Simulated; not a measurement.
# Bilayer T-GeI2 in a field along the normal: induced dipole (PBEsol)

A gate puts a field across bilayer T-GeI2. How large is the induced dipole, and what happens to the gap?

All values are computed: unnamed code, PBEsol, plane waves, no spin–orbit coupling; sawtooth field with a dipole correction, atoms held at their zero-field places, cell area 14.77 Å². The field is the one in the vacuum. Energy changes count from the zero-field run.

| field (V/Å) | dipole (e·Å) | energy change (meV) | gap on the path (eV) |
| --- | --- | --- | --- |
| 0.05 | 0.047 | -1.2 | 1.93 |
| 0.1 | 0.093 | -4.7 | 1.91 |
| 0.2 | ? | ? | ? |
| 0.3 | 0.279 | -41.9 | 1.78 |
| 0.4 | 0.373 | -74.5 | 1.70 |

**Fit.** A least-squares line through the shown values, as rounded, is dipole = 0.000 + 0.931 × field (V/Å); it misses them by 0.001 e·Å at most. The fit misses the rows by 0.000 e·Å on average, and their plain mean by 0.128 e·Å, so the fit does better. The slope is the electronic polarisability of the cell, α = 0.931 e·Å²/V. It also sets the energy, −αF²/2 for a sheet without a dipole of its own: -74.5 meV at 0.4 V/Å. From the weakest to the strongest field the gap on the path changes by -0.23 eV, since the field shifts the levels of one sheet against the other.

**The withheld row.** The prediction is 0.000 + 0.931 × (0.2) = 0.186 e·Å. The run gave dipole 0.186 e·Å, energy change -18.6 meV, gap on the path 1.86 eV. The miss in dipole is +0.000 e·Å, within the scatter of the fitted rows. The mean of the shown rows would have missed by -0.012 e·Å.

Ions don't move, so the lattice part of the screening is missing; semilocal functionals overestimate polarisabilities somewhat.

Measured cost of this study's runs, whether or not they are used above (GeI2, 6 atoms, k-mesh 6×6×1, cutoff 420 eV), all on 4 threads of Arm Neoverse V1, shared host:

| run | level | runs | wall time |
| --- | --- | --- | --- |
| relaxation of atoms | PBEsol+D3(BJ) | 1 | 8 s |
| SCF, states at listed k-points and DOS | PBEsol | 1 | 16 s |
| SCF and bands | PBEsol | 5 | 38 to 40 s each |
